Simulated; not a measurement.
# The vacancy V_Ge in ThGeO4 (I4_1/amd) at charge −4

One charge state (−4) of a vacancy in ThGeO4 (I4_1/amd), run in a cell of 48 host atoms with 1 Ge taken out.

Method: plane-wave PAW DFT, PBEsol and r2SCAN; relaxation and single points of a defect supercell at fixed charge in a uniform background.

Most raw output is cut from this account.

## Step 1: The structure

The cell holds 47 atoms: 8 Th, 7 Ge and 32 O. Cell: a = 9.748 Å, b = 9.748 Å, c = 10.235 Å, α = 58.3°, β = 58.3°, γ = 63.3°. It derives from ThGeO4 (space group I4_1/amd). Nearest the centre at fractional (0.500, 0.500, 0.500): O29 at 1.76 Å, O33 at 1.76 Å, O46 at 1.76 Å, O18 at 1.76 Å, Th2 at 3.27 Å, Th4 at 3.27 Å, O20 at 3.62 Å, O25 at 3.62 Å. The cell carries charge −4.

The host's dielectric constants go in as inputs: (3.93, 3.93, 4.27) for the electrons alone, (14.55, 14.55, 13.71) with the ions, from a response run on this crystal (DFPT, PBEsol) at that run's own cell.

The cell's shortest repeat is 9.7 Å.

## Step 2: Relaxing the atoms, PBEsol

Random displacements of about 0.05 Å break the site symmetry at the start, so that the relaxation can reach a distorted minimum if there is one. Forces are taken at the zone centre alone. The cell holds 4 electrons more than the neutral one, with a uniform background that keeps it neutral on the whole.

qm4.relax/input.yaml

```yaml
crystal:
  lattice:
    - [0.0, 7.23753662, 6.53044721]
    - [7.23753662, 0.0, 6.53044721]
    - [7.23753662, 7.23753662, 0.0]
  atoms:
    - { symbol: Th, position: [0.0, 0.0, 0.5] }
    - { symbol: Th, position: [0.25, 0.25, 0.75] }
    - { symbol: Th, position: [0.5, 0.5, 0.0] }
    - { symbol: Th, position: [0.75, 0.75, 0.25] }
    - { symbol: Th, position: [0.125, 0.625, 0.375] }
    - { symbol: Th, position: [0.375, 0.875, 0.625] }
    - { symbol: Th, position: [0.625, 0.125, 0.875] }
    - { symbol: Th, position: [0.875, 0.375, 0.125] }
    - { symbol: Ge, position: [0.125, 0.625, 0.875] }
    - { symbol: Ge, position: [0.375, 0.875, 0.125] }
    - { symbol: Ge, position: [0.625, 0.125, 0.375] }
    - { symbol: Ge, position: [0.875, 0.375, 0.625] }
    - { symbol: Ge, position: [0.0, 0.0, 0.0] }
    - { symbol: Ge, position: [0.25, 0.25, 0.25] }
    - { symbol: Ge, position: [0.75, 0.75, 0.75] }
    - { symbol: O, position: [0.00179468, 0.81917169, 0.18082831] }
    - { symbol: O, position: [0.25179468, 0.06917169, 0.43082831] }
    - { symbol: O, position: [0.50179468, 0.31917169, 0.68082831] }
    - { symbol: O, position: [0.75179468, 0.56917169, 0.93082831] }
    - { symbol: O, position: [0.12679468, 0.44417169, 0.87320532] }
    - { symbol: O, position: [0.37679468, 0.69417169, 0.12320532] }
    - { symbol: O, position: [0.62679468, 0.94417169, 0.37320532] }
    - { symbol: O, position: [0.87679468, 0.19417169, 0.62320532] }
    - { symbol: O, position: [0.19417169, 0.87679468, 0.30582831] }
    - { symbol: O, position: [0.44417169, 0.12679468, 0.55582831] }
    - { symbol: O, position: [0.69417169, 0.37679468, 0.80582831] }
    - { symbol: O, position: [0.94417169, 0.62679468, 0.05582831] }
    - { symbol: O, position: [0.06917169, 0.25179468, 0.24820532] }
    - { symbol: O, position: [0.31917169, 0.50179468, 0.49820532] }
    - { symbol: O, position: [0.56917169, 0.75179468, 0.74820532] }
    - { symbol: O, position: [0.81917169, 0.00179468, 0.99820532] }
    - { symbol: O, position: [0.24820532, 0.43082831, 0.25179468] }
    - { symbol: O, position: [0.49820532, 0.68082831, 0.50179468] }
    - { symbol: O, position: [0.74820532, 0.93082831, 0.75179468] }
    - { symbol: O, position: [0.99820532, 0.18082831, 0.00179468] }
    - { symbol: O, position: [0.12320532, 0.80582831, 0.69417169] }
    - { symbol: O, position: [0.37320532, 0.05582831, 0.94417169] }
    - { symbol: O, position: [0.62320532, 0.30582831, 0.19417169] }
    - { symbol: O, position: [0.87320532, 0.55582831, 0.44417169] }
    - { symbol: O, position: [0.05582831, 0.37320532, 0.62679468] }
    - { symbol: O, position: [0.30582831, 0.62320532, 0.87679468] }
    - { symbol: O, position: [0.55582831, 0.87320532, 0.12679468] }
    - { symbol: O, position: [0.80582831, 0.12320532, 0.37679468] }
    - { symbol: O, position: [0.18082831, 0.99820532, 0.81917169] }
    - { symbol: O, position: [0.43082831, 0.24820532, 0.06917169] }
    - { symbol: O, position: [0.68082831, 0.49820532, 0.31917169] }
    - { symbol: O, position: [0.93082831, 0.74820532, 0.56917169] }
  host:
    repeats: [1, 1, 1]
    atoms:
      - { symbol: Th, position: [0.0, 0.0, 0.5] }
      - { symbol: Th, position: [0.25, 0.25, 0.75] }
      # ... 46 more atoms of the perfect host
total_charge: -4
basis:
  ecutwfc: 420
  xc_grid: 2
hamiltonian:
  xc: pbesol
kpoints:
  mp_grid: { grid: [1, 1, 1] }
scf:
  occupations: { method: fixed }
  max_iter: 60
output:
  forces: true
  charged_corrections:
    epsilon: [3.93, 3.93, 4.27]
    static_epsilon: [14.55, 14.55, 13.71]
    defect_position: [0.5, 0.5, 0.5]
relax:
  f_tol: 0.02
  max_steps: 80
  random_displacement: { amplitude: 0.05, seed: 1964 }
checkpoint:
  write: "../qm4.relax.run"
  compress: false
  write_wavefunctions: true
  write_every: 100000
```

Command:

```
dft run input.yaml --threads 4 --pin off --max-ram 7536MiB --backend cpu --events-out ev --progress --plain --runs-dir out
```

It took 25 s on 4 threads of Arm Neoverse V1, shared host; peak memory 0.96 GiB; 91 s of CPU time.

Step by step:

| step | energy less that of the first step (eV) | largest force component (eV/Å) |
| --- | --- | --- |
| 1 | 0.0000 | 6.4351 |
| 2 | -5.0173 | 1.5915 |
| 3 | -5.9383 | 0.3050 |
| 4 | -5.9605 | 0.0342 |
| 5 | -5.9611 | 0.0186 |

The atoms that moved most (Å, from the sites as typed, ahead of the random displacement, the mean shift of all atoms taken out):

| atom | dx | dy | dz | length |
| --- | --- | --- | --- | --- |
| O46 | -0.162 | 0.001 | 0.250 | 0.298 |
| O29 | 0.000 | -0.162 | -0.250 | 0.298 |
| O18 | 0.000 | 0.162 | -0.250 | 0.298 |
| O33 | 0.162 | 0.000 | 0.250 | 0.298 |
| Th4 | 0.000 | 0.000 | -0.216 | 0.216 |
| Th2 | 0.000 | 0.000 | 0.216 | 0.216 |
| O27 | 0.002 | 0.000 | 0.137 | 0.137 |
| O40 | 0.000 | 0.002 | -0.137 | 0.137 |

The largest force component ends at 0.0186 eV/Å, within the tolerance of 0.02 eV/Å. The energy fell by 5.96 eV, counted from the randomly displaced start.

The atoms nearest to the centre after the run:

| atom | distance (Å) |
| --- | --- |
| O46 | 2.049 |
| O29 | 2.052 |
| O18 | 2.055 |
| O33 | 2.057 |
| Th4 | 3.048 |
| Th2 | 3.049 |
| O25 | 3.601 |
| O42 | 3.602 |
| O39 | 3.606 |
| O20 | 3.608 |

## Step 3: Single point on the relaxed structure

Defect states can disperse in a cell of this size, so the energy is taken again at a 2×2×2 shifted mesh, on the relaxed structure. This run also reports how far each state near the gap is spread.

The sampling is now a 2×2×2 shifted mesh.

qm4.point/input.yaml

```yaml
crystal:
  checkpoint: "../qm4.relax.run"
  host: checkpoint
total_charge: -4
basis:
  ecutwfc: 420
  xc_grid: 2
hamiltonian:
  xc: pbesol
kpoints:
  mp_grid: { grid: [2, 2, 2], shift: [0.5, 0.5, 0.5] }
scf:
  occupations: { method: fermi_dirac, width: 0.01 }
  max_iter: 60
output:
  forces: true
  eigenvalues: true
  charged_corrections:
    epsilon: [3.93, 3.93, 4.27]
    static_epsilon: [14.55, 14.55, 13.71]
    defect_position: [0.5, 0.5, 0.5]
  eigenstates: { localisation: true }
  populations: true
checkpoint:
  read: "../qm4.relax.run"
  write: "../qm4.point.run"
  compress: false
  write_wavefunctions: false
  write_every: 100000
```

The job ended after 55 s (4 threads; peak memory 3.2 GiB; 3.6 min of CPU time).

Under PBEsol at a 2×2×2 shifted mesh the largest force component on this structure is 0.04 eV/Å.

From eigenstates.tsv, first k-point; energies on the run's zero. The participation number counts the atoms that a state is spread over, of 47; bands count from 0.

| spin | band | energy (eV) | occupation | participation | largest share on | share |
| --- | --- | --- | --- | --- | --- | --- |
| both | 189 | 7.500 | 2.00 | 13.8 | O18 | 0.12 |
| both | 190 | 7.545 | 2.00 | 11.8 | O18 | 0.16 |
| both | 191 | 7.678 | 2.00 | 10.5 | O33 | 0.15 |
| both | 192 | 7.776 | 2.00 | 9.7 | O29 | 0.17 |
| both | 193 | 7.925 | 2.00 | 11.8 | O29 | 0.15 |
| both | 194 | 7.941 | 2.00 | 10.6 | O18 | 0.15 |
| both | 195 | 11.561 | 0.00 | 38.6 | Ge14 | 0.05 |
| both | 196 | 12.246 | 0.00 | 9.6 | Th1 | 0.23 |
| both | 197 | 12.326 | 0.00 | 14.3 | Th3 | 0.20 |
| both | 198 | 12.467 | 0.00 | 8.9 | Th3 | 0.23 |
| both | 199 | 12.515 | 0.00 | 7.7 | Th1 | 0.28 |

Under PBEsol at the first k-point of a 2×2×2 shifted mesh, the highest filled state is spread over 11 of 47 atoms, and the lowest empty one, 3.62 eV above it, is spread over 39 of 47 atoms.

Valence electrons by atom (Löwdin), nearest atoms first, with the excess over far atoms of the same element, which can also hold differences between inequivalent host sites (the log counts sites from 0):

```
atom  distance from the centre (Å)  electrons  excess
 O46                          2.05      6.466  -0.201
 O29                          2.05      6.466  -0.201
 O18                          2.06      6.466  -0.201
 O33                          2.06      6.466  -0.201
 Th4                          3.05     11.019   0.014
 Th2                          3.05     11.020   0.014
 O25                          3.60      6.647  -0.020
 O42                          3.60      6.647  -0.020
```

## Step 4: Single point on the relaxed structure, r2SCAN

r2SCAN on the same structure is run to see how far the result rests on the functional, though not on the errors that semilocal functionals share; the sampling changes too, to the zone centre alone, so differences hold both changes. This run also reports how far each state near the gap is spread.

The sampling is now the zone centre alone.

qm4.r2scan/input.yaml, as its differences from qm4.point/input.yaml of step 3:

```diff
@@ -5,8 +5,8 @@
 basis:
-  ecutwfc: 420
+  ecutwfc: 500
   xc_grid: 2
 hamiltonian:
-  xc: pbesol
+  xc: r2scan
 kpoints:
-  mp_grid: { grid: [2, 2, 2], shift: [0.5, 0.5, 0.5] }
+  mp_grid: { grid: [1, 1, 1] }
 scf:
@@ -24,4 +24,3 @@
 checkpoint:
-  read: "../qm4.relax.run"
-  write: "../qm4.point.run"
+  write: "../qm4.r2scan.run"
   compress: false
```

It took 16 s on 4 threads; peak memory 1.2 GiB.

Under r2SCAN at the zone centre alone the largest force component on this structure is 0.38 eV/Å, so it isn't at rest in these settings.

Under r2SCAN at the zone centre alone, the highest filled state is spread over 11 of 47 atoms, and the lowest empty one, 3.94 eV above it, is spread over 40 of 47 atoms.

From the caveats of place-levels on the PBEsol run of this state at a 2×2×2 shifted mesh, each cut to its opening words:

- charge −4: it parts from the run at its places by a charge that spreads by about 3.3 Å along one vector (1.4 Å or more is wide), by its potential at epsilon [3.93, 3.93, [...]
- charge −4: its alignment with the host at atomic sites is doubtful: the cell is too small to show whether the defect's potential has decayed: take a larger one

## Step 5: Outcome

* charge: −4
* total moment: none, the run has no spin polarisation
* energy gained in the first finished relaxation of this state as set up: 5.96 eV, from the randomly displaced start
* largest displacement from the ideal sites (PBEsol): 0.30 Å
* atoms nearest to the centre (PBEsol): O 2.05, O 2.05, O 2.06, O 2.06, Th 3.05, Th 3.05 Å
* highest filled state at the first k-point (PBEsol, 2×2×2 shifted mesh): spread over 11 of 47 atoms
* lowest empty state at the first k-point (PBEsol, 2×2×2 shifted mesh): 3.62 eV above it, spread over 39 of 47 atoms
* highest filled state at the first k-point (r2SCAN, zone centre alone): spread over 11 of 47 atoms
* lowest empty state at the first k-point (r2SCAN, zone centre alone): 3.94 eV above it, spread over 40 of 47 atoms

At charge −4 the cell relaxes by 5.96 eV from its start (a figure that depends in part on that start) in its first finished relaxation; after the last one (PBEsol) atoms stand up to 0.30 Å from the ideal sites; at the first k-point (PBEsol, 2×2×2 shifted mesh) the highest filled state is spread over 11 of 47 atoms and the lowest empty one lies 3.62 eV above it. place-levels (PBEsol) holds charge −4 at 0 μB, and puts (−3/−4) at 1.03 eV above the valence top, with a gap of 3.90 eV. The energy fell by 5.961 eV from the randomly displaced start; against the sites as typed, O46 ends farthest off, by 0.30 Å, once the mean shift is taken out. Against a neutral run at the same places, place-levels reads the difference in charge as wide (3.34 Å where it is widest against the cell, wide from 1.40 Å); the carrier so read can be that of either run. Limits (PBEsol results): PBEsol makes the gap too small and tends to spread out bound carriers; spin–orbit coupling, which can matter with heavy atoms, is left out.

[Logs are printed without paths, hosts, clocks, repeated set-up lines and the standing remarks that a program may print on its own settings, such as how far it seeks lower states.]

[Hosts, paths, dates, database ids (printed as entryN), source tags and the programs' standing remarks are cut or masked in the printed files.]

[A defect's name tells the site on which it was built; relaxed atoms can leave that site.]

[For some hosts the program warned that the k-mesh of the response run may be too coarse for force constants and the static dielectric constant; such warnings are not shown here.]
